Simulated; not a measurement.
## Magnetic state of GdAl from several starts

Aim: find out whether GdAl carries moments, and which collinear order costs least.

Main program and level: unnamed code; PBEsol with U = 6 eV on Gd f; plane-wave spin-polarised DFT, collinear, default PAW files, self-consistent single point.

Report form: the programs' logs are mostly left out.

In doubt: couplings from runs with rigid moments are approximate, which bears on exchange couplings and what follows from them.

### 1. Starting point

It takes space group Pm-3m (No. 221, cubic). Conventional cell: a = 3.628 Å, b = 3.628 Å, c = 3.628 Å, α = 90.00°, β = 90.00°, γ = 90.00°. Gd has 8 Al at 3.14 Å nearest. Nearest to Al lie 8 Gd at 3.14 Å. Farther neighbours are not listed.

### 2. Run 1 (ferro +)

The first start has every moment pointing the same way.

input.yaml

```yaml
crystal:
  lattice:
    - [3.62796413, 0.0, 0.0]
    - [0.0, 3.62796413, 0.0]
    - [0.0, 0.0, 3.62796413]
  atoms:
    - { symbol: Gd, position: [0.0, 0.0, 0.0], spin: 7.0 }
    - { symbol: Al, position: [0.5, 0.5, 0.5] }
magnetization:
  spin_polarized: true
kpoints:
  mp_grid: { grid: [12, 12, 12] }
hamiltonian:
  xc: pbesol
  hubbard: { sites: [{ species: Gd, l: f, u_eff: 6.0 }] }
scf:
  occupations: { method: fermi_dirac, width: 0.1 }
  lower_state_search: "off"
checkpoint:
  write: ground.run
  compress: false
  write_wavefunctions: false
  write_every: 100000
output:
  write_density: true
  write_potential: true
  elf: true
  volumetric_format: npy
```

Started as:

```console
> dft run input.yaml --threads 2 --pin off --max-ram 5120MiB --backend cpu --events-out ev --progress --plain --runs-dir out
```

The job ended after 9.1 s (2 threads of Arm Neoverse V2, shared host; peak memory 0.42 GiB).

Site moment by atom:

```tsv
atom	site moment (μB)
Gd1	7.12
Al2	-0.05
```

The run ends ferromagnetic, with moments up to 7.12 μB.

Spin density in the ac plane at fractional y = 0.000, with atoms of Gd within 0.2 Å of it.

Ten even steps from '0' (0 e/Å³) to '9' (14 e/Å³), each cell a mean:
```
75100000000025
32000000000002
00000000000000
00000000000000
00000000000000
00000000000000
00000000000000
00000000000000
00000000000000
00000000000000
00000000000000
21000000000001
64100000000025
96200000000037
```
Columns run along a (3.6 Å), rows up along c (3.6 Å). Atoms in or near the plane, at fractional coordinates: Gd at (0.00, 0.00).

Valence density in the ac plane at fractional y = 0.000, with atoms of Gd within 0.2 Å of it. It is the smooth field of the valence electrons, not physical close to the nuclei.

Values in e/Å³, 14 rows by 14 columns, each cell a mean:
```
11  9  5  2  1  0  0  0  0  0  1  2  6 10
 7  6  3  1  0  0  0  0  0  0  0  1  4  6
 3  2  1  0  0  0  0  0  0  0  0  1  1  2
 1  1  0  0  0  0  0  0  0  0  0  0  0  1
 0  0  0  0  0  0  0  0  0  0  0  0  0  0
 0  0  0  0  0  0  0  0  0  0  0  0  0  0
 0  0  0  0  0  0  0  0  0  0  0  0  0  0
 0  0  0  0  0  0  0  0  0  0  0  0  0  0
 0  0  0  0  0  0  0  0  0  0  0  0  0  0
 1  0  0  0  0  0  0  0  0  0  0  0  0  1
 2  1  1  0  0  0  0  0  0  0  0  0  1  2
 6  5  2  1  0  0  0  0  0  0  0  1  3  5
11  8  5  1  0  0  0  0  0  0  1  2  6  9
13 11  6  2  1  0  0  0  0  0  1  3  7 11
```
Columns run along a (3.6 Å), rows up along c (3.6 Å). Atoms in or near the plane, at fractional coordinates: Gd at (0.00, 0.00).

ELF in the ac plane at fractional y = 0.000, with atoms of Gd within 0.2 Å of it. It is the smooth field of the valence electrons, not physical close to the nuclei.

Ten even steps from '0' (0.13) to '9' (0.82), each cell a mean:
```
48983000004997
99962001002799
99730012100479
54200144310024
10001366531000
00013677753100
00135678764210
00024677764100
00002466631000
43100245310023
87510023100368
99951001002799
68973000004998
06984000015994
```
Columns run along a (3.6 Å), rows up along c (3.6 Å). Atoms in or near the plane, at fractional coordinates: Gd at (0.00, 0.00).

### 3. Order 2, typed as antiferro q=(0,0,1/2) +−

Wavevectors q are in fractions of the reciprocal vectors of the first cell as typed.

Now an order with opposed moments, at the same cutoff and smearing.

The cell is doubled to 4 atoms to hold this order.

input.yaml, the sections that differ from step 2:

```yaml
crystal:
  lattice:
    - [3.62796413, 0.0, 0.0]
    - [0.0, 3.62796413, 0.0]
    - [0.0, 0.0, 7.25592826]
  atoms:
    - { symbol: Gd, position: [0.0, 0.0, 0.0], spin: 7.0 }
    - { symbol: Gd, position: [0.0, 0.0, 0.5], spin: -7.0 }
    - { symbol: Al, position: [0.5, 0.5, 0.25] }
    - { symbol: Al, position: [0.5, 0.5, 0.75] }
kpoints:
  mp_grid: { grid: [12, 12, 6] }
# magnetization, hamiltonian, scf, checkpoint: as in step 2
# output: removed
```

It took 17 s on 2 threads; peak memory 0.82 GiB.

Site moment by atom:

```tsv
atom	site moment (μB)
Gd1	7.21
Gd2	-7.21
Al3	0.00
Al4	0.00
```

The run ends antiferromagnetic, with moments up to 7.21 μB, 12.3 meV an atom below the first run in free energy.

### 4. Run 3 (antiferro q=(0,1/2,1/2) +−)

The density is converged from the given moments; the state reached depends on that start.

The cell is doubled to 4 atoms to hold this order.

This run holds the same structure in another cell (b 3.628 → 7.256 Å, c 7.256 → 5.131 Å, α 90.0 → 45.0°).

input.yaml, the sections that differ from step 3:

```yaml
crystal:
  lattice:
    - [3.62796413, 0.0, 0.0]
    - [0.0, 7.25592826, 0.0]
    - [0.0, 3.62796413, 3.62796413]
  atoms:
    - { symbol: Gd, position: [0.0, 0.0, 0.0], spin: 7.0 }
    - { symbol: Gd, position: [0.0, 0.5, 0.0], spin: -7.0 }
    - { symbol: Al, position: [0.5, 0.0, 0.5] }
    - { symbol: Al, position: [0.5, 0.5, 0.5] }
kpoints:
  mp_grid: { grid: [12, 6, 12] }
# magnetization, hamiltonian, scf, checkpoint: as in step 3
```

Run time: 14 s. Hardware: 2 threads; peak memory 0.83 GiB.

Site moment by atom:

```tsv
atom	site moment (μB)
Gd1	7.16
Gd2	-7.16
Al3	0.00
Al4	0.00
```

The run ends antiferromagnetic, with moments up to 7.16 μB, 3.56 meV an atom below the first run in free energy.

### 5. Order 4, typed as antiferro q=(1/2,1/2,1/2) +−

The cell is doubled to 4 atoms to hold this order.

This run holds the same structure in another cell (a 3.628 → 7.256 Å, b 7.256 → 5.131 Å, α 45.0 → 60.0°, β 90.0 → 45.0°, γ 90.0 → 45.0°).

input.yaml, the sections that differ from step 4:

```yaml
crystal:
  lattice:
    - [7.25592826, 0.0, 0.0]
    - [3.62796413, 3.62796413, 0.0]
    - [3.62796413, 0.0, 3.62796413]
  atoms:
    - { symbol: Gd, position: [0.0, 0.0, 0.0], spin: 7.0 }
    - { symbol: Gd, position: [0.5, 0.0, 0.0], spin: -7.0 }
    - { symbol: Al, position: [0.75, 0.5, 0.5] }
    - { symbol: Al, position: [0.25, 0.5, 0.5] }
kpoints:
  mp_grid: { grid: [6, 12, 12] }
# magnetization, hamiltonian, scf, checkpoint: as in step 4
```

It took 5.7 s on 2 threads; peak memory 0.56 GiB.

The run ends antiferromagnetic, with moments up to 7.13 μB, 1.82 meV an atom below the first run in free energy.

### 6. The states side by side

Lowest of the starts tried; no proof of the ground state. Ranking, by row:

```tsv
typed order	final state	order kept	energy over the lowest (meV an atom)	energy (meV a magnetic atom)	largest moment (μB)	net moment (μB a cell)	atoms
antiferro q=(0,0,1/2) +-	antiferromagnetic	yes	0	0	7.208	0	4
antiferro q=(0,1/2,1/2) +-	antiferromagnetic	yes	8.776	17.55	7.16	0	4
antiferro q=(1/2,1/2,1/2) +-	antiferromagnetic	yes	10.52	21.04	7.133	0	4
ferro +	ferromagnetic	yes	12.34	24.67	7.119	7.183	2
```

### 7. Against a Heisenberg model

Couplings from a run on the lowest state (rigid moments), the nearest shells, then any above a tenth of the largest J:

```tsv
pair	distance (Å)	mean J (meV)	range within the shell (meV)
Gd–Gd	3.63	1.76	2.5
Gd–Gd	5.13	-0.805	0.17
Gd–Gd	6.28	-0.730	0
Gd–Gd	7.26	0.0176	0.042
Gd–Gd	8.11	-0.114	0.050
Gd–Gd	8.89	-0.00479	0.039
Gd–Gd	10.26	-0.157	0.015
```

With E = −Σ J e·e over ordered pairs, summed pair by pair out to 10.88 Å, the orders cost (meV a magnetic atom):

```tsv
typed order	self-consistent	from the couplings
antiferro q=(0,0,1/2) +-	0.0	0.0
antiferro q=(0,1/2,1/2) +-	17.6	22.1
antiferro q=(1/2,1/2,1/2) +-	21.0	31.2
ferro +	24.7	28.0
```

### 8. Outcome

| Property | Result |
| --- | --- |
| lowest state found | antiferromagnetic (typed antiferro q=(0,0,1/2) +−) |
| largest site moment in that state | 7.21 μB |
| net moment a cell in that state | 0 μB |
| next state | antiferromagnetic, 17.6 meV a magnetic atom higher |

What this shows: Of the runs that finished, the antiferromagnetic state from the start «antiferro q=(0,0,1/2) +−» lies lowest, with moments up to 7.21 μB, 18 meV a magnetic atom below the next, another antiferromagnetic state. The moments on Gd change by no more than 2 % between the orders, so they keep their size. The couplings rank the orders otherwise than the self-consistent runs; why was not tested.

Caveats: Only free energies at a smearing of 0.1 eV are compared; with states at the Fermi level the differences shift at zero width. Only 4 distinct end states were reached, which is no proof of the ground state: further patterns and wavevectors are not in the ranking. The cell is a computed entry of a database, at its computed volume; whether it is the phase that this substance takes at low temperature was not checked, so the results belong to this structure alone. The program's own search for lower states was off in the run that this rests on. The 4f shell is half filled, so it carries no orbital moment to first order.

[Logs and program files are shortened in this print: banners, set-up blocks, solver, clock and traceback lines can be left out without a mark of their own.]

[Logs are printed without paths, hosts, clocks, repeated set-up lines and the standing remarks that a program may print on its own settings, such as how far it seeks lower states.]

[Hosts, paths, dates, database ids (printed as entryN), source tags and the programs' standing remarks are cut or masked in the printed files.]

[Where a cell is said to come from a database of computed structures, the database is the Materials Project.]
